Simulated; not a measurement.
# V_Zn (0) in a 54-atom cell of ZnS (F-43m)

One charge state (0) of a vacancy in ZnS (F-43m), run in a cell of 54 host atoms with 1 Zn taken out.

Program: an electronic-structure code. Level of theory: plane-wave PAW DFT, r2SCAN; relaxation and single points of a defect supercell. Results are calculated unless marked as measured.

## (1) The structure

The cell holds 53 atoms: 26 Zn and 27 S. Cell: a = 11.435 Å, b = 11.435 Å, c = 11.435 Å, α = 60.0°, β = 60.0°, γ = 60.0°. It derives from ZnS (space group F-43m). Nearest the centre at fractional (0.667, 0.333, 0.667): S22 at 2.33 Å, S40 at 2.33 Å, S28 at 2.33 Å, S24 at 2.33 Å, Zn50 at 3.81 Å, Zn43 at 3.81 Å, Zn35 at 3.81 Å, Zn11 at 3.81 Å.

The host's dielectric constants go in as inputs: 6.09 for the electrons alone, 9.21 with the ions, computed on the host (DFPT, PBEsol, on the r2SCAN cell), and a cell off the functional's own equilibrium shifts the ionic part.

The cell's shortest repeat is 11.4 Å.

## (2) Geometry, r2SCAN

Random displacements of about 0.05 Å break the site symmetry at the start, so that the relaxation can reach a distorted minimum if there is one. Forces are taken at one point at (¼, ¼, ¼).

The input, q0.relax/input.yaml:

```yaml
crystal:
  lattice:
    - [0.0, 8.08548368, 8.08548368]
    - [8.08548368, 0.0, 8.08548368]
    - [8.08548368, 8.08548368, 0.0]
  atoms:
    - { symbol: Zn, position: [0.0, 0.0, 0.0] }
    - { symbol: S, position: [0.25, 0.25, 0.25] }
    - { symbol: Zn, position: [0.0, 0.0, 0.33333333] }
    - { symbol: S, position: [0.25, 0.25, 0.58333333] }
    - { symbol: Zn, position: [0.0, 0.0, 0.66666667] }
    - { symbol: S, position: [0.25, 0.25, 0.91666667] }
    - { symbol: Zn, position: [0.0, 0.33333333, 0.0] }
    - { symbol: S, position: [0.25, 0.58333333, 0.25] }
    - { symbol: Zn, position: [0.0, 0.33333333, 0.33333333] }
    - { symbol: S, position: [0.25, 0.58333333, 0.58333333] }
    - { symbol: Zn, position: [0.0, 0.33333333, 0.66666667] }
    - { symbol: S, position: [0.25, 0.58333333, 0.91666667] }
    - { symbol: Zn, position: [0.0, 0.66666667, 0.0] }
    - { symbol: S, position: [0.25, 0.91666667, 0.25] }
    - { symbol: Zn, position: [0.0, 0.66666667, 0.33333333] }
    - { symbol: S, position: [0.25, 0.91666667, 0.58333333] }
    - { symbol: Zn, position: [0.0, 0.66666667, 0.66666667] }
    - { symbol: S, position: [0.25, 0.91666667, 0.91666667] }
    - { symbol: Zn, position: [0.33333333, 0.0, 0.0] }
    - { symbol: S, position: [0.58333333, 0.25, 0.25] }
    - { symbol: Zn, position: [0.33333333, 0.0, 0.33333333] }
    - { symbol: S, position: [0.58333333, 0.25, 0.58333333] }
    - { symbol: Zn, position: [0.33333333, 0.0, 0.66666667] }
    - { symbol: S, position: [0.58333333, 0.25, 0.91666667] }
    - { symbol: Zn, position: [0.33333333, 0.33333333, 0.0] }
    - { symbol: S, position: [0.58333333, 0.58333333, 0.25] }
    - { symbol: Zn, position: [0.33333333, 0.33333333, 0.33333333] }
    - { symbol: S, position: [0.58333333, 0.58333333, 0.58333333] }
    - { symbol: Zn, position: [0.33333333, 0.33333333, 0.66666667] }
    - { symbol: S, position: [0.58333333, 0.58333333, 0.91666667] }
    - { symbol: Zn, position: [0.33333333, 0.66666667, 0.0] }
    - { symbol: S, position: [0.58333333, 0.91666667, 0.25] }
    - { symbol: Zn, position: [0.33333333, 0.66666667, 0.33333333] }
    - { symbol: S, position: [0.58333333, 0.91666667, 0.58333333] }
    - { symbol: Zn, position: [0.33333333, 0.66666667, 0.66666667] }
    - { symbol: S, position: [0.58333333, 0.91666667, 0.91666667] }
    - { symbol: Zn, position: [0.66666667, 0.0, 0.0] }
    - { symbol: S, position: [0.91666667, 0.25, 0.25] }
    - { symbol: Zn, position: [0.66666667, 0.0, 0.33333333] }
    - { symbol: S, position: [0.91666667, 0.25, 0.58333333] }
    - { symbol: Zn, position: [0.66666667, 0.0, 0.66666667] }
    - { symbol: S, position: [0.91666667, 0.25, 0.91666667] }
    - { symbol: Zn, position: [0.66666667, 0.33333333, 0.0] }
    - { symbol: S, position: [0.91666667, 0.58333333, 0.25] }
    - { symbol: Zn, position: [0.66666667, 0.33333333, 0.33333333] }
    - { symbol: S, position: [0.91666667, 0.58333333, 0.58333333] }
    - { symbol: S, position: [0.91666667, 0.58333333, 0.91666667] }
    - { symbol: Zn, position: [0.66666667, 0.66666667, 0.0] }
    - { symbol: S, position: [0.91666667, 0.91666667, 0.25] }
    - { symbol: Zn, position: [0.66666667, 0.66666667, 0.33333333] }
    - { symbol: S, position: [0.91666667, 0.91666667, 0.58333333] }
    - { symbol: Zn, position: [0.66666667, 0.66666667, 0.66666667] }
    - { symbol: S, position: [0.91666667, 0.91666667, 0.91666667] }
  host:
    repeats: [3, 3, 3]
    atoms:
      - { symbol: Zn, position: [0.0, 0.0, 0.0] }
      - { symbol: S, position: [0.75, 0.75, 0.75] }
basis:
  ecutwfc: 500
  xc_grid: 2
hamiltonian:
  xc: r2scan
  pseudopotentials: { kind: paw, paw: { folder: soft_1 } }
kpoints:
  mp_grid: { grid: [1, 1, 1], shift: [0.25, 0.25, 0.25] }
scf:
  occupations: { method: fixed }
  max_iter: 100
output:
  forces: true
  charged_corrections:
    epsilon: 6.09
    static_epsilon: 9.21
    defect_position: [0.666667, 0.333333, 0.666667]
relax:
  f_tol: 0.02
  max_steps: 80
  random_displacement: { amplitude: 0.05, seed: 2654 }
checkpoint:
  write: "../q0.relax.run"
  compress: false
  write_wavefunctions: true
  write_every: 100000
```

On the command line:

```sh
$ dft run input.yaml --threads 4 --pin off --max-ram 15073MiB --backend cpu --events-out ev --progress --plain --runs-dir out
```

Numbers of over 12 decimals in the logs are rounded to 6 here.

What it wrote:

```text
[... repeated set-up lines and file paths are left out, and long positions are rounded to six places ...]
Engine: dft, aarch64-unknown-linux-gnu
Pseudopotentials: kind: paw
Pseudopotential: Zn, paw, valence charge 12, recommended cutoff 500 eV (meta_gga), soft_1/Zn.paw
Pseudopotential: S, paw, valence charge 6, recommended cutoff 500 eV (meta_gga), soft_1/S.paw
Functional definition: r2SCAN
  parameter k0 = 0.174
  parameter k1 = 0.065
  parameter a1 = 4.9479
  exchange = r2scan_x(k0 = k0, k1 = k1, a1 = a1)
  correlation = r2scan_c
Crystal: 53 atoms, lattice volume = 1057.178 Å³
Basis set: ecut = 500 eV, 26813 PW (Γ), exchange–correlation on 180×180×180 points (8 copies of the dense FFT grid, shifted against one another)
Bands: 290, of which v1, the nominal top of the filled ones, is band 237 counted from 1 (236 counted from 0)
Symmetry: 1 space group operations
k-points: 1
Non-local potential: Zn, projectors of the file, l = 0: 2, l = 1: 2, l = 2: 3, l = 3: 1
Non-local potential: S, projectors of the file, l = 0: 2, l = 1: 2, l = 2: 1
PAW form: soft (Blöchl's): semilocal exchange-correlation on the pseudo side does not see the compensation charge
PAW frozen core: Zn, regenerated for the run's functional (the file was generated under x = pbe(κ = 0.804, μ = 0.219515), c = pbe(β = 0.066725))
PAW frozen core: S, regenerated for the run's functional (the file was generated under x = pbe(κ = 0.804, μ = 0.219515), c = pbe(β = 0.066725))
PAW one-centre angular grid: Zn, 590 points (default); XC on 160 Gauss nodes
PAW one-centre angular grid: S, 302 points (default); XC on 160 Gauss nodes
Initial density: superposition of atomic densities (chi_scale 0.1, normalization cell, long waves kept (reshape's long-wave potential 0.16 eV rms))
Initial wavefunctions: pseudopotential atomic-orbital guess
Functional: x = r2scan, c = r2scan; τ floored in thin density (d = 2e-4 eV/Å³)
SCF iter   1: F=—  HF=-110971.310044 eV  |F-HF|=—  |Δ(HF+E_count)|=         —  Δρ=5.34e-2  dr2=1.76e1  dr2_τ=4.16e-1  ethr=3.10e-3  ⟨swp⟩=4.0  Hψ=1055  notcnv=0  defer=51
preconditioner: auto → Resta (q_TF=auto, 2.387 Å⁻¹)  ε∞=5.4  [insulator: Δε(μ)=0.040 eV  Ē_g=11.848 eV  n_scr=258 (ndim 8)  ℏωp=24.9 eV  f_vac=0.003  ε∞_Penn≈5.4]
SCF iter   2: F=—  HF=-110969.932486 eV  |F-HF|=—  |Δ(HF+E_count)|=    1.38e0  Δρ=2.06e-2  dr2=5.55e0  dr2_τ=1.25e-1  ethr=3.10e-3  ⟨swp⟩=2.0  Hψ=528  notcnv=0  defer=51
SCF iter   3: F=—  HF=-110969.913239 eV  |F-HF|=—  |Δ(HF+E_count)|=   1.92e-2  Δρ=1.48e-2  dr2=2.67e0  dr2_τ=8.70e-2  ethr=1.17e-3  ⟨swp⟩=2.0  Hψ=530  notcnv=0  defer=51
SCF iter   4: F=—  HF=-110969.791979 eV  |F-HF|=—  |Δ(HF+E_count)|=   1.21e-1  Δρ=6.61e-3  dr2=7.44e-1  dr2_τ=1.35e-2  ethr=5.64e-4  ⟨swp⟩=2.0  Hψ=456  notcnv=0  defer=51
SCF iter   5: F=—  HF=-110969.891875 eV  |F-HF|=—  |Δ(HF+E_count)|=   9.99e-2  Δρ=8.48e-3  dr2=1.91e0  dr2_τ=3.90e-2  ethr=1.57e-4  ⟨swp⟩=3.0  Hψ=456  notcnv=0  defer=51  recentre
SCF iter   6: F=—  HF=-110969.780260 eV  |F-HF|=—  |Δ(HF+E_count)|=   1.12e-1  Δρ=4.85e-3  dr2=5.24e-1  dr2_τ=4.94e-3  ethr=1.57e-4  ⟨swp⟩=2.0  Hψ=531  notcnv=0  defer=51
SCF iter   7: F=—  HF=-110969.789890 eV  |F-HF|=—  |Δ(HF+E_count)|=   9.63e-3  Δρ=6.02e-3  dr2=8.51e-1  dr2_τ=1.18e-2  ethr=1.11e-4  ⟨swp⟩=2.0  Hψ=243  notcnv=0  defer=51
SCF iter   8: F=—  HF=-110969.781564 eV  |F-HF|=—  |Δ(HF+E_count)|=   8.33e-3  Δρ=3.89e-3  dr2=3.34e-1  dr2_τ=6.61e-3  ethr=1.11e-4  ⟨swp⟩=1.0  Hψ=241  notcnv=0  defer=50
SCF iter   9: F=—  HF=-110969.779178 eV  |F-HF|=—  |Δ(HF+E_count)|=   2.39e-3  Δρ=5.85e-3  dr2=8.65e-1  dr2_τ=1.32e-2  ethr=7.04e-5  ⟨swp⟩=2.0  Hψ=242  notcnv=0  defer=49  recentre
SCF iter  10: F=—  HF=-110969.787610 eV  |F-HF|=—  |Δ(HF+E_count)|=   8.43e-3  Δρ=3.78e-3  dr2=3.57e-1  dr2_τ=2.94e-3  ethr=7.04e-5  ⟨swp⟩=1.0  Hψ=241  notcnv=0  defer=49
SCF iter  11: F=—  HF=-110969.779106 eV  |F-HF|=—  |Δ(HF+E_count)|=   8.50e-3  Δρ=3.49e-3  dr2=3.02e-1  dr2_τ=2.24e-3  ethr=7.04e-5  ⟨swp⟩=1.0  Hψ=241  notcnv=0  defer=49
SCF iter  12: F=—  HF=-110969.769505 eV  |F-HF|=—  |Δ(HF+E_count)|=   9.60e-3  Δρ=2.96e-3  dr2=2.15e-1  dr2_τ=1.95e-3  ethr=6.37e-5  ⟨swp⟩=1.0  Hψ=241  notcnv=0  defer=49
SCF iter  13: F=—  HF=-110969.786220 eV  |F-HF|=—  |Δ(HF+E_count)|=   1.67e-2  Δρ=6.16e-3  dr2=9.42e-1  dr2_τ=1.14e-2  ethr=4.55e-5  ⟨swp⟩=2.0  Hψ=242  notcnv=0  defer=49  recentre
SCF iter  14: F=—  HF=-110969.779173 eV  |F-HF|=—  |Δ(HF+E_count)|=   7.05e-3  Δρ=6.02e-3  dr2=9.04e-1  dr2_τ=1.05e-2  ethr=4.55e-5  ⟨swp⟩=1.0  Hψ=241  notcnv=0  defer=49
SCF iter  15: F=—  HF=-110969.766835 eV  |F-HF|=—  |Δ(HF+E_count)|=   1.23e-2  Δρ=2.35e-3  dr2=1.36e-1  dr2_τ=1.66e-3  ethr=4.55e-5  ⟨swp⟩=1.0  Hψ=241  notcnv=0  defer=49
SCF iter  16: F=—  HF=-110969.765670 eV  |F-HF|=—  |Δ(HF+E_count)|=   1.17e-3  Δρ=9.08e-4  dr2=1.97e-2  dr2_τ=1.05e-4  ethr=2.88e-5  ⟨swp⟩=1.0  Hψ=241  notcnv=0  defer=49
SCF iter  17: F=—  HF=-110969.767834 eV  |F-HF|=—  |Δ(HF+E_count)|=   2.16e-3  Δρ=4.69e-3  dr2=5.38e-1  dr2_τ=6.27e-3  ethr=4.15e-6  ⟨swp⟩=1.0  Hψ=241  notcnv=0  defer=49  recentre
SCF iter  18: F=—  HF=-110969.768100 eV  |F-HF|=—  |Δ(HF+E_count)|=   2.66e-4  Δρ=2.89e-3  dr2=2.09e-1  dr2_τ=2.32e-3  ethr=4.15e-6  ⟨swp⟩=1.0  Hψ=316  notcnv=0  defer=49
SCF iter  19: F=—  HF=-110969.767158 eV  |F-HF|=—  |Δ(HF+E_count)|=   9.42e-4  Δρ=2.64e-3  dr2=1.74e-1  dr2_τ=1.88e-3  ethr=4.15e-6  ⟨swp⟩=1.0  Hψ=241  notcnv=0  defer=49
SCF iter  20: F=—  HF=-110969.765660 eV  |F-HF|=—  |Δ(HF+E_count)|=   1.50e-3  Δρ=1.71e-3  dr2=7.03e-2  dr2_τ=8.20e-4  ethr=4.15e-6  ⟨swp⟩=1.0  Hψ=241  notcnv=0  defer=49
SCF iter  21: F=—  HF=-110969.765529 eV  |F-HF|=—  |Δ(HF+E_count)|=   1.31e-4  Δρ=6.14e-4  dr2=9.05e-3  dr2_τ=2.70e-4  ethr=4.15e-6  ⟨swp⟩=1.0  Hψ=241  notcnv=0  defer=49
SCF iter  22: F=—  HF=-110969.766266 eV  |F-HF|=—  |Δ(HF+E_count)|=   7.38e-4  Δρ=1.30e-3  dr2=4.10e-2  dr2_τ=3.82e-4  ethr=1.91e-6  ⟨swp⟩=1.0  Hψ=241  notcnv=0  defer=49  recentre
SCF iter  23: F=—  HF=-110969.766104 eV  |F-HF|=—  |Δ(HF+E_count)|=   1.62e-4  Δρ=6.65e-4  dr2=1.05e-2  dr2_τ=9.55e-5  ethr=1.91e-6  ⟨swp⟩=1.0  Hψ=241  notcnv=0  defer=49
SCF iter  24: F=—  HF=-110969.766035 eV  |F-HF|=—  |Δ(HF+E_count)|=   6.91e-5  Δρ=8.07e-5  dr2=1.04e-4  dr2_τ=4.91e-7  ethr=1.91e-6  ⟨swp⟩=1.0  Hψ=241  notcnv=0  defer=49
SCF iter  25: F=—  HF=-110969.766042 eV  |F-HF|=—  |Δ(HF+E_count)|=   6.72e-6  Δρ=3.53e-4  dr2=3.04e-3  dr2_τ=3.38e-5  ethr=2.19e-8  ⟨swp⟩=2.0  Hψ=452  notcnv=0  defer=49
SCF iter  26: F=—  HF=-110969.766038 eV  |F-HF|=—  |Δ(HF+E_count)|=   3.56e-6  Δρ=3.05e-4  dr2=2.21e-3  dr2_τ=2.30e-5  ethr=2.19e-8  ⟨swp⟩=2.0  Hψ=242  notcnv=0  defer=49
SCF iter  27: F=—  HF=-110969.766032 eV  |F-HF|=—  |Δ(HF+E_count)|=   6.37e-6  Δρ=1.04e-4  dr2=2.64e-4  dr2_τ=3.46e-6  ethr=2.19e-8  ⟨swp⟩=1.0  Hψ=241  notcnv=0  defer=49
SCF iter  28: F=-110969.766030 eV  HF=-110969.766031 eV  |F-HF|=1.07e-6  |Δ(HF+E_count)|=   7.41e-7  Δρ=7.68e-6  dr2=1.36e-6  dr2_τ=1.52e-7  ethr=2.11e-9  ⟨swp⟩=2.0  Hψ=749  notcnv=0
SCF 1 converged in 28 iterations: F = -110969.766030 eV  dr2 = 1.36e-6
  greatest PAW one-centre occupation: 0.984 electrons in one spin orbital (limit 2), on the Zn atom at site 44 (counted from 0), in its partial waves of l = 2
relax step   1: F+E_penalty+E_count = -110969.76603022 eV  Δ(F+E_penalty+E_count) = +0.000e0 eV  max|allowed force component| = 7.880e-1 eV/Å  Δτ_max = 0.0000 Å  (28 SCF iters, dr2 threshold 1.00e-5 eV, accepted)
[... the SCF cycles and remarks between the steps are left out from here to the last step ...]
relax step   2: F+E_penalty+E_count = -110970.23613857 eV  Δ(F+E_penalty+E_count) = -4.701e-1 eV  max|allowed force component| = 4.251e-1 eV/Å  Δτ_max = 0.0777 Å  (26 SCF iters, dr2 threshold 3.88e-5 eV, accepted)
relax step   3: F+E_penalty+E_count = -110970.38357574 eV  Δ(F+E_penalty+E_count) = -1.474e-1 eV  max|allowed force component| = 2.821e-1 eV/Å  Δτ_max = 0.2000 Å  (28 SCF iters, dr2 threshold 1.13e-5 eV, accepted)
relax step   4: F+E_penalty+E_count = -110970.42310981 eV  Δ(F+E_penalty+E_count) = -3.953e-2 eV  max|allowed force component| = 1.791e-1 eV/Å  Δτ_max = 0.2000 Å  (31 SCF iters, dr2 threshold 2.32e-5 eV, accepted)
relax step   5: F+E_penalty+E_count = -110970.35045642 eV  Δ(F+E_penalty+E_count) = +7.265e-2 eV  max|allowed force component| = 2.380e-1 eV/Å  Δτ_max = 0.1690 Å  (23 SCF iters, dr2 threshold 1.29e-5 eV, rejected (line search))
relax step   6: F+E_penalty+E_count = -110970.43363923 eV  Δ(F+E_penalty+E_count) = -1.053e-2 eV  max|allowed force component| = 8.576e-2 eV/Å  Δτ_max = 0.0821 Å  (28 SCF iters, accepted)
relax step   7: F+E_penalty+E_count = -110970.43606073 eV  Δ(F+E_penalty+E_count) = -2.422e-3 eV  max|allowed force component| = 5.434e-3 eV/Å  Δτ_max = 0.0211 Å  (25 SCF iters, dr2 threshold 1.69e-6 eV, accepted)
iter 1 solved again at ethr=2.06e-10 eV; its pass at ethr=3.10e-3 eV (dr2=9.74e-7 eV) is discarded
SCF iter   1: F=—  HF=-110970.436061 eV  |F-HF|=—  |Δ(HF+E_count)|=         —  Δρ=7.85e-6  dr2=1.29e-6  dr2_τ=1.71e-8  ethr=2.06e-10  ⟨swp⟩=1.0  Hψ=733  notcnv=0  defer=49
SCF iter   2: F=—  HF=-110970.436072 eV  |F-HF|=—  |Δ(HF+E_count)|=   1.06e-5  Δρ=4.56e-4  dr2=4.36e-3  dr2_τ=5.08e-5  ethr=2.06e-10  ⟨swp⟩=2.0  Hψ=455  notcnv=0  defer=49  recentre
SCF iter   3: F=—  HF=-110970.436061 eV  |F-HF|=—  |Δ(HF+E_count)|=   1.06e-5  Δρ=2.51e-6  dr2=1.31e-7  dr2_τ=1.47e-9  ethr=2.11e-11  ⟨swp⟩=3.0  Hψ=1223  notcnv=0
SCF iter   4: F=—  HF=-110970.436061 eV  |F-HF|=—  |Δ(HF+E_count)|=   5.79e-9  Δρ=1.10e-5  dr2=2.52e-6  dr2_τ=3.14e-8  ethr=2.11e-11  ⟨swp⟩=2.0  Hψ=508  notcnv=0  recentre
SCF iter   5: F=—  HF=-110970.436061 eV  |F-HF|=—  |Δ(HF+E_count)|=   5.73e-9  Δρ=3.13e-6  dr2=2.05e-7  dr2_τ=2.43e-9  ethr=2.76e-11  ⟨swp⟩=1.0  Hψ=241  notcnv=0  defer=49
SCF iter   6: F=-110970.436061 eV  HF=-110970.436061 eV  |F-HF|=7.78e-8  |Δ(HF+E_count)|=  2.91e-11  Δρ=2.15e-6  dr2=9.67e-8  dr2_τ=3.20e-10  ethr=2.11e-11  ⟨swp⟩=1.0  Hψ=535  notcnv=0
SCF 8 converged in 6 iterations: F = -110970.436061 eV  dr2 = 9.67e-8
relax step   8: F+E_penalty+E_count = -110970.43606128 eV  Δ(F+E_penalty+E_count) = -5.507e-7 eV  max|allowed force component| = 5.423e-3 eV/Å  Δτ_max = 0.0000 Å  (6 SCF iters, accepted)
NSCF: frozen V_eff on 1 k-points
the band table was solved once a step of the walk had ended and its energy, with any forces and stress, was formed, with the checks that follow a solve (1303 applications of the Hamiltonian). They found nothing against the state; [...]
iter 1 solved again at ethr=1.58e-11 eV; its pass at ethr=3.10e-3 eV (dr2=7.49e-8 eV) is discarded
SCF iter   1: F=—  HF=-110970.436061 eV  |F-HF|=—  |Δ(HF+E_count)|=         —  Δρ=2.15e-6  dr2=9.66e-8  dr2_τ=3.19e-10  ethr=1.58e-11  ⟨swp⟩=1.0  Hψ=807  notcnv=0
SCF iter   2: F=—  HF=-110970.436062 eV  |F-HF|=—  |Δ(HF+E_count)|=   8.11e-7  Δρ=1.27e-4  dr2=3.38e-4  dr2_τ=3.94e-6  ethr=1.58e-11  ⟨swp⟩=4.0  Hψ=776  notcnv=0  recentre
SCF iter   3: F=-110970.436061 eV  HF=-110970.436061 eV  |F-HF|=1.25e-8  |Δ(HF+E_count)|=   8.11e-7  Δρ=8.61e-7  dr2=1.55e-8  dr2_τ=1.73e-10  ethr=1.58e-11  ⟨swp⟩=2.0  Hψ=986  notcnv=0
SCF 9 converged in 3 iterations: F = -110970.436061 eV  dr2 = 1.55e-8
NSCF: frozen V_eff on 1 k-points
the band table was solved once a step of the walk had ended and its energy, with any forces and stress, was formed, with the checks that follow a solve (891 applications of the Hamiltonian). They found nothing against the state; [...]
SCF converged after 3 iterations
Free energy (F): -110970.436061 eV
Harris-Foulkes:  -110970.436061 eV  (|F-HF|=1.25e-8)
Internal energy: -110970.436061 eV  (E = F + TS)
E sigma→0 (E₀):  -110970.436061 eV
Fermi energy:    5.405498 eV
--- Per-component energies (eV) ---
  E_band       = -155.452955
  E_kinetic    = 6650.186129
  E_local      = -60099.370244  (includes V_loc(G=0)·N_el)
  E_nonlocal   = 22409.642669
  E_hartree    = 23025.125033
  E_xc         = -4082.393707
  E_vxc        = -3735.991051  (∫ρ·V_xc dr)
  E_paw        = -66481.176034  (= ΣΔE_a)
  E_vpaw       = -11611.988111  (= ΣTr[D̂ρ^β])
  E_aug_tail   = 0.001804  (compensation charges beyond the density's cutoff)
  E_vtau       = 181.815405  (kinetic-family band-sum trace: ∫τ·v_τ [+ j·A + Jᵃ·Aᵃ] dr)
  E_ewald      = -32384.739972
  E_core_change = -7.711740  (= ΣΔE_core)
  E_smearing   = -0.000000  (= −TS)
  E_closure    = 0.000000  (closes the sum)
  Σ components = -110970.436061   (vs F -110970.436061, Δ=0.00e0)
--- Forces (eV/Å), atoms counted from 1 ---
  atom   1  Zn    -0.00197254    -0.00011166    -0.00108013
  atom   2  S      0.00038021    -0.00126573     0.00160455
  [... 8 atoms left out ...]
  atom  11  Zn     0.00134772     0.00270244     0.00060344
  [... 10 atoms left out ...]
  atom  22  S      0.00039822     0.00028925    -0.00221610
  [... 1 atom left out ...]
  atom  24  S      0.00079038     0.00093097    -0.00111951
  atom  25  Zn    -0.00052356     0.00083355    -0.00087444
  [... 2 atoms left out ...]
  atom  28  S     -0.00034867    -0.00163359     0.00095954
  [... 6 atoms left out ...]
  atom  35  Zn     0.00059846    -0.00151513     0.00046690
  [... 4 atoms left out ...]
  atom  40  S     -0.00097672     0.00087653    -0.00112292
  [... 2 atoms left out ...]
  atom  43  Zn     0.00139601     0.00135224     0.00127110
  [... 6 atoms left out ...]
  atom  50  Zn     0.00034325     0.00073604    -0.00106821
  [... 1 atom left out ...]
  atom  52  Zn    -0.00039243     0.00280594     0.00117682
  [... 1 atom left out ...]
  max |Σ_I F_I| component: 6.86e-4 eV/Å
--- Band table (eV) ---
  k-point 0: bands = ["-8.2945", "-7.9214", "-7.7298", "-7.7295", [... 282 left out ...] "12.4551", "12.4732", "12.7041", "12.7045"]
--- Relaxed structure (8 steps of the walk, 7 accepted, 0 SCFs on fresh bases) ---
  F+E_penalty+E_count = -110970.43606128 eV   max|allowed force component| = 5.423e-3 eV/Å
  atoms:
    - { symbol: Zn, position: [-0.000471, 0.001013, -0.001455] }
    - { symbol: S, position: [0.249519, 0.250508, 0.250067] }
    [... 8 atoms left out ...]
    - { symbol: Zn, position: [-0.000704, 0.330876, 0.664395] }
    [... 10 atoms left out ...]
    - { symbol: S, position: [0.588831, 0.255465, 0.588062] }
    [... 1 atom left out ...]
    - { symbol: S, position: [0.583046, 0.250975, 0.916940] }
    - { symbol: Zn, position: [0.338056, 0.331382, -0.002415] }
    [... 2 atoms left out ...]
    - { symbol: S, position: [0.584368, 0.584314, 0.582299] }
    [... 6 atoms left out ...]
    - { symbol: Zn, position: [0.339430, 0.663291, 0.664198] }
    [... 4 atoms left out ...]
    - { symbol: S, position: [0.917735, 0.249650, 0.583582] }
    [... 2 atoms left out ...]
    - { symbol: Zn, position: [0.664199, 0.331810, -0.001437] }
    [... 6 atoms left out ...]
    - { symbol: Zn, position: [0.664735, 0.664986, 0.337295] }
    [... 1 atom left out ...]
    - { symbol: Zn, position: [0.665127, 0.665998, 0.663461] }
    [... 1 atom left out ...]
```

Elapsed: 7 min, on 4 threads of Arm Neoverse V2, shared host; peak memory 2.8 GiB; 27 min of CPU time.

Step by step:

```
step  energy less that of the first step (eV)  largest force component (eV/Å)
   1                                   0.0000                          0.7880
   2                                  -0.4701                          0.4251
   3                                  -0.6175                          0.2821
   4                                  -0.6571                          0.1791
   5                                  -0.5844                          0.2380
   6                                  -0.6676                          0.0858
   7                                  -0.6700                          0.0054
   8                                  -0.6700                          0.0054
```

Relaxation step 5 was tried and not accepted.

The atoms that moved most (Å, from the sites as typed, ahead of the random displacement, the mean shift of all atoms taken out):

```
atom      dx      dy      dz  length
 S22   0.082   0.082   0.083   0.143
Zn45   0.063   0.051  -0.067   0.105
Zn41   0.050  -0.067   0.063   0.105
Zn29  -0.067   0.063   0.050   0.105
Zn35  -0.047   0.029   0.016   0.058
Zn37   0.015  -0.047   0.029   0.057
 Zn9   0.029   0.016  -0.047   0.057
Zn43  -0.024  -0.032  -0.038   0.055
```

The largest force component ends at 0.0054 eV/Å, within the tolerance of 0.02 eV/Å. The energy fell by 0.67 eV, counted from the randomly displaced start.

The atoms nearest to the centre after the run:

```
atom  distance (Å)
 S22         2.188
 S24         2.337
 S28         2.343
 S40         2.344
Zn29         3.727
Zn41         3.727
Zn45         3.731
Zn37         3.754
Zn35         3.757
 Zn9         3.762
Zn25         3.771
Zn43         3.772
 Zn5         3.776
Zn11         3.777
Zn52         3.777
Zn50         3.779
```

[end of part 1 of 2]

[Logs are printed without paths, hosts, clocks, repeated set-up lines and the standing remarks that a program may print on its own settings, such as how far it seeks lower states.]

[Hosts, paths, dates, database ids (printed as entryN), source tags and the programs' standing remarks are cut or masked in the printed files.]

[A defect's name tells the site on which it was built; relaxed atoms can leave that site.]

[For some hosts the program warned that the k-mesh of the response run may be too coarse for force constants and the static dielectric constant; such warnings are not shown here.]
